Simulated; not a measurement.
# Collinear magnetic orders of TiCl3, part 3 of 3

Aim: find out whether TiCl3 carries moments, and which collinear order costs least.

Plane-wave spin-polarised DFT; first run at PBEsol with U = 3 eV on Ti d; each input names its own settings.

So far, largest site moment (μB): step 2 (start 1: ferro ++) 0.825; step 6 (start 5: antiferro q=(0,1/2,0) +−−+) 0.814; step 7 (run 6 (antiferro q=(0,0,1/2) +−+−)) 0.824; step 8 (start 7: ferro ++) 0.825; step 9 (order 8, typed as antiferro q=(0,1/2,1/2) +−+−) 0.819.

In doubt: warnings of the run leave room for a lower electronic state (step 10), so energies may not be the lowest and differences between runs may mislead; couplings from runs with rigid moments are approximate, which bears on exchange couplings and what follows from them.

### 10. Order 9, typed as antiferro q=(0,1/2,0) +−−+

Level of this step: PBEsol with U = 3 eV on Ti d; plane-wave spin-polarised DFT, collinear, default PAW files, self-consistent single point.

The same order again, its shells started from the orbital state of the lowest run.

Input file input.yaml:

```yaml
crystal:
  lattice:
    - [6.1384767305, 0.0, 0.0]
    - [-6.1384767304, 10.6321535782, 0.0]
    - [0.0, 0.0, 6.350038]
  atoms:
    - { symbol: Ti, position: [0.66666667, 0.166666665, 0.0], spin: 1.0 }
    - { symbol: Ti, position: [0.66666667, 0.666666665, 0.0], spin: -1.0 }
    - { symbol: Ti, position: [0.33333333, 0.333333335, 0.0], spin: -1.0 }
    - { symbol: Ti, position: [0.33333333, 0.833333335, 0.0], spin: 1.0 }
    - { symbol: Cl, position: [0.64304, 0.32152, 0.778071] }
    - { symbol: Cl, position: [0.64304, 0.82152, 0.778071] }
    - { symbol: Cl, position: [0.35696, 0.17848, 0.221929] }
    - { symbol: Cl, position: [0.35696, 0.67848, 0.221929] }
    - { symbol: Cl, position: [0.0, 0.17848, 0.778071] }
    - { symbol: Cl, position: [0.0, 0.67848, 0.778071] }
    - { symbol: Cl, position: [0.35696, 0.0, 0.778071] }
    - { symbol: Cl, position: [0.35696, 0.5, 0.778071] }
    - { symbol: Cl, position: [0.64304, 0.0, 0.221929] }
    - { symbol: Cl, position: [0.64304, 0.5, 0.221929] }
    - { symbol: Cl, position: [0.0, 0.32152, 0.221929] }
    - { symbol: Cl, position: [0.0, 0.82152, 0.221929] }
magnetization:
  spin_polarized: true
kpoints:
  mp_grid: { grid: [6, 3, 4] }
hamiltonian:
  xc: pbesol
  hubbard:
    occupation_matrices:
      a0_more:
        matrix:
          - [0.9798, 0.0, 0.0, 0.0, 0.0]
          - [0.0, 0.2028, 0.0, 0.0758, 0.0]
          - [0.0, 0.0, 0.2028, 0.0, -0.0758]
          - [0.0, 0.0758, 0.0, 0.1665, 0.0]
          - [0.0, 0.0, -0.0758, 0.0, 0.1665]
      a0_less:
        matrix:
          - [0.0642, 0.0, 0.0, 0.0, 0.0]
          - [0.0, 0.1768, 0.0, 0.0697, 0.0]
          - [0.0, 0.0, 0.1768, 0.0, -0.0697]
          - [0.0, 0.0697, 0.0, 0.1424, 0.0]
          - [0.0, 0.0, -0.0697, 0.0, 0.1424]
      a1_more:
        matrix:
          - [0.9798, 0.0, 0.0, 0.0, 0.0]
          - [0.0, 0.2028, 0.0, 0.0758, 0.0]
          - [0.0, 0.0, 0.2028, 0.0, -0.0758]
          - [0.0, 0.0758, 0.0, 0.1665, 0.0]
          - [0.0, 0.0, -0.0758, 0.0, 0.1665]
      a1_less:
        matrix:
          - [0.0642, 0.0, 0.0, 0.0, 0.0]
          - [0.0, 0.1768, 0.0, 0.0697, 0.0]
          - [0.0, 0.0, 0.1768, 0.0, -0.0697]
          - [0.0, 0.0697, 0.0, 0.1424, 0.0]
          - [0.0, 0.0, -0.0697, 0.0, 0.1424]
    sites:
      - { site: 0, l: d, u_eff: 3.0, starting_ns: [{ spin: up, occupation_matrix: a0_more }, { spin: down, occupation_matrix: a0_less }] }
      - { site: 1, l: d, u_eff: 3.0, starting_ns: [{ spin: up, occupation_matrix: a0_less }, { spin: down, occupation_matrix: a0_more }] }
      - { site: 2, l: d, u_eff: 3.0, starting_ns: [{ spin: up, occupation_matrix: a1_less }, { spin: down, occupation_matrix: a1_more }] }
      - { site: 3, l: d, u_eff: 3.0, starting_ns: [{ spin: up, occupation_matrix: a1_more }, { spin: down, occupation_matrix: a1_less }] }
    projectors: ortho-atomic
scf:
  occupations: { method: fermi_dirac, width: 0.1 }
  lower_state_search: "off"
checkpoint:
  write: ground.run
  compress: false
  write_wavefunctions: false
  write_every: 100000
```

Command:

```console
$ dft run input.yaml --threads 4 --pin off --max-ram 8192MiB --backend cpu --events-out ev --progress --plain --runs-dir out
```

Numbers of over 12 decimals in the logs are rounded to 6 here.

What it wrote:

```text
[...]
Crystal: 16 atoms, lattice volume = 414.437 Å³
Basis set: ecut = 420 eV, 8095 PW (Γ)
Bands: 84, of which v1, the nominal top of the filled ones, is band 66 counted from 1 (65 counted from 0)
Symmetry: 4 space group operations
[...]
k-points: 28 of 72
[...]
Starting moments: Σ|m| = 4 μB on 4 of 16 sites
[...]
Free energy (F): -22642.810364 eV
[...]
Internal energy: -22642.810123 eV  (E = F + TS)
E sigma→0 (E₀):  -22642.810244 eV
Entropy (-TS):   -0.000241 eV (-0.015 meV/atom)
Fermi energy:    4.031588 eV
[...]
--- Specified on-site occupations, and those of the state reported ---
  electrons in the specified blocks: 9.6840 specified, 9.6789 found
[...]
Occupation matrices written to <dir>
[key lines of the parts left out:]
SCF converged after 43 iterations
Magnetization: 0.0000 μB (66.0000 up, 66.0000 down)
```

Wall time 1.8 min (4 threads of Arm Neoverse V1, shared host); peak memory 2.2 GiB.

The run ends antiferromagnetic, with moments up to 0.814 μB, 1.04 meV an atom above the first run in free energy.

It ends on the same state as the earlier run of this order.

### 11. Run 10 (antiferro +−)

The same order again, its shells started from the orbital state of the lowest run.

Input file input.yaml:

```yaml
crystal:
  lattice:
    - [6.1384767305, 0.0, 0.0]
    - [-3.0692383652, 5.3160767891, 0.0]
    - [0.0, 0.0, 6.350038]
  atoms:
    - { symbol: Ti, position: [0.66666667, 0.33333333, 0.0], spin: 1.0 }
    - { symbol: Ti, position: [0.33333333, 0.66666667, 0.0], spin: -1.0 }
    - { symbol: Cl, position: [0.64304, 0.64304, 0.778071] }
    - { symbol: Cl, position: [0.35696, 0.35696, 0.221929] }
    - { symbol: Cl, position: [0.0, 0.35696, 0.778071] }
    - { symbol: Cl, position: [0.35696, 0.0, 0.778071] }
    - { symbol: Cl, position: [0.64304, 0.0, 0.221929] }
    - { symbol: Cl, position: [0.0, 0.64304, 0.221929] }
magnetization:
  spin_polarized: true
kpoints:
  mp_grid: { grid: [6, 6, 4] }
hamiltonian:
  xc: pbesol
  hubbard:
    occupation_matrices:
      a0_more:
        matrix:
          - [0.9798, 0.0, 0.0, 0.0, 0.0]
          - [0.0, 0.2028, 0.0, 0.0758, 0.0]
          - [0.0, 0.0, 0.2028, 0.0, -0.0758]
          - [0.0, 0.0758, 0.0, 0.1665, 0.0]
          - [0.0, 0.0, -0.0758, 0.0, 0.1665]
      a0_less:
        matrix:
          - [0.0642, 0.0, 0.0, 0.0, 0.0]
          - [0.0, 0.1768, 0.0, 0.0697, 0.0]
          - [0.0, 0.0, 0.1768, 0.0, -0.0697]
          - [0.0, 0.0697, 0.0, 0.1424, 0.0]
          - [0.0, 0.0, -0.0697, 0.0, 0.1424]
      a1_more:
        matrix:
          - [0.9798, 0.0, 0.0, 0.0, 0.0]
          - [0.0, 0.2028, 0.0, 0.0758, 0.0]
          - [0.0, 0.0, 0.2028, 0.0, -0.0758]
          - [0.0, 0.0758, 0.0, 0.1665, 0.0]
          - [0.0, 0.0, -0.0758, 0.0, 0.1665]
      a1_less:
        matrix:
          - [0.0642, 0.0, 0.0, 0.0, 0.0]
          - [0.0, 0.1768, 0.0, 0.0697, 0.0]
          - [0.0, 0.0, 0.1768, 0.0, -0.0697]
          - [0.0, 0.0697, 0.0, 0.1424, 0.0]
          - [0.0, 0.0, -0.0697, 0.0, 0.1424]
    sites:
      - { site: 0, l: d, u_eff: 3.0, starting_ns: [{ spin: up, occupation_matrix: a0_more }, { spin: down, occupation_matrix: a0_less }] }
      - { site: 1, l: d, u_eff: 3.0, starting_ns: [{ spin: up, occupation_matrix: a1_less }, { spin: down, occupation_matrix: a1_more }] }
    projectors: ortho-atomic
scf:
  occupations: { method: fermi_dirac, width: 0.1 }
  lower_state_search: "off"
checkpoint:
  write: ground.run
  compress: false
  write_wavefunctions: false
  write_every: 100000
```

What it wrote:

```text
[...]
Crystal: 8 atoms, lattice volume = 207.218 Å³
Basis set: ecut = 420 eV, 4071 PW (Γ)
Bands: 42, of which v1, the nominal top of the filled ones, is band 33 counted from 1 (32 counted from 0)
Symmetry: 6 space group operations
[...]
k-points: 24 of 144 (time reversal used)
[...]
Starting moments: Σ|m| = 2 μB on 2 of 8 sites
[...]
Free energy (F): -11321.402167 eV
[...]
Internal energy: -11321.402059 eV  (E = F + TS)
E sigma→0 (E₀):  -11321.402113 eV
Entropy (-TS):   -0.000108 eV (-0.014 meV/atom)
Fermi energy:    4.014713 eV
[...]
--- Specified on-site occupations, and those of the state reported ---
  electrons in the specified blocks: 4.8420 specified, 4.8395 found
[...]
Occupation matrices written to <dir>
[key lines of the parts left out:]
SCF converged after 14 iterations
Magnetization: -0.0000 μB (33.0000 up, 33.0000 down)
```

It took 15 s on 4 threads; peak memory 0.73 GiB; 54 s of CPU time.

The run ends antiferromagnetic, with moments up to 0.810 μB, 1.41 meV an atom above the first run in free energy.

It ends on the same state as the earlier run of this order.

### 12. The states side by side

Lowest of the starts tried; no proof of the ground state. Ranking, by row:

| typed order | final state | order kept | energy over the lowest (meV an atom) | energy (meV a magnetic atom) | largest moment (μB) | net moment (μB a cell) | atoms |
| --- | --- | --- | --- | --- | --- | --- | --- |
| antiferro q=(0,0,1/2) +-+- | antiferromagnetic | yes | 0 | 0 | 0.824 | 0 | 16 |
| ferro ++ | ferromagnetic | yes | 0.023 | 0.093 | 0.825 | 2 | 8 |
| antiferro q=(0,1/2,1/2) +-+- | antiferromagnetic | yes | 0.543 | 2.173 | 0.819 | 0 | 16 |
| antiferro q=(0,1/2,0) +--+ | antiferromagnetic | yes | 1.059 | 4.238 | 0.814 | 0 | 16 |
| antiferro +- | antiferromagnetic | yes | 1.436 | 5.745 | 0.81 | 0 | 8 |

### 13. Do the couplings give these energies?

Couplings from a run on the lowest state (rigid moments), the nearest shells, then any above a tenth of the largest J:

```csv
pair,distance (Å),mean J (meV),range within the shell (meV)
Ti–Ti,3.54,0.962,0
Ti–Ti,6.14,0.0295,0
Ti–Ti,6.35,-0.0390,0
Ti–Ti,7.09,-4.1e-4,0
Ti–Ti,7.27,0.00425,0
Ti–Ti,8.83,1.2e-4,0
Ti–Ti,9.38,0.00117,0
Ti–Ti,9.52,6.0e-5,0
```

With E = −Σ J e·e over ordered pairs, summed pair by pair out to 10.63 Å, the orders cost (meV a magnetic atom):

| typed order | self-consistent | from the couplings |
| --- | --- | --- |
| antiferro q=(0,0,1/2) +-+- | 0.0 | 0.0 |
| ferro ++ | 0.1 | 0.1 |
| antiferro q=(0,1/2,1/2) +-+- | 2.2 | 2.1 |
| antiferro q=(0,1/2,0) +--+ | 4.2 | 4.2 |
| antiferro +- | 5.7 | 5.9 |

### 14. What came out

```yaml
lowest_state_found: antiferromagnetic (typed antiferro q=(0,0,1/2) +−+−)
largest_site_moment_in_that_state: 0.824 μB
net_moment_a_cell_in_that_state: 0 μB
next_state: ferromagnetic, 0.0928 meV a magnetic atom higher
```

In words: Of the runs that finished, the antiferromagnetic state from the start «antiferro q=(0,0,1/2) +−+−» lies lowest, with moments up to 0.824 μB, 0.093 meV a magnetic atom below the next, a ferromagnetic state. The two lowest states lie so close that the mesh, the functional or spin–orbit coupling could swap them. The moments on Ti change by no more than 2 % between the orders, so they keep their size. The couplings rank the orders as the self-consistent runs do; the largest miss is 0.190 meV, on an order at 5.75 meV. Not in the ranking, since the run did not finish: «antiferro q=(0,1/2,1/2) +−−+».

What this leaves open: The k meshes of the cells are not all equivalent, which blurs small differences. Only 5 distinct end states were reached, which is no proof of the ground state: further patterns and wavevectors are not in the ranking. The cell is a computed entry of a database, at its computed volume; whether it is the phase that this substance takes at low temperature was not checked, so the results belong to this structure alone. The program's own search for lower states was off in the run that this rests on.

[Logs and program files are shortened in this print: banners, set-up blocks, solver, clock and traceback lines can be left out without a mark of their own.]

[Logs are printed without paths, hosts, clocks, repeated set-up lines and the standing remarks that a program may print on its own settings, such as how far it seeks lower states.]

[Hosts, paths, dates, database ids (printed as entryN), source tags and the programs' standing remarks are cut or masked in the printed files.]

[Where a cell is said to come from a database of computed structures, the database is the Materials Project.]
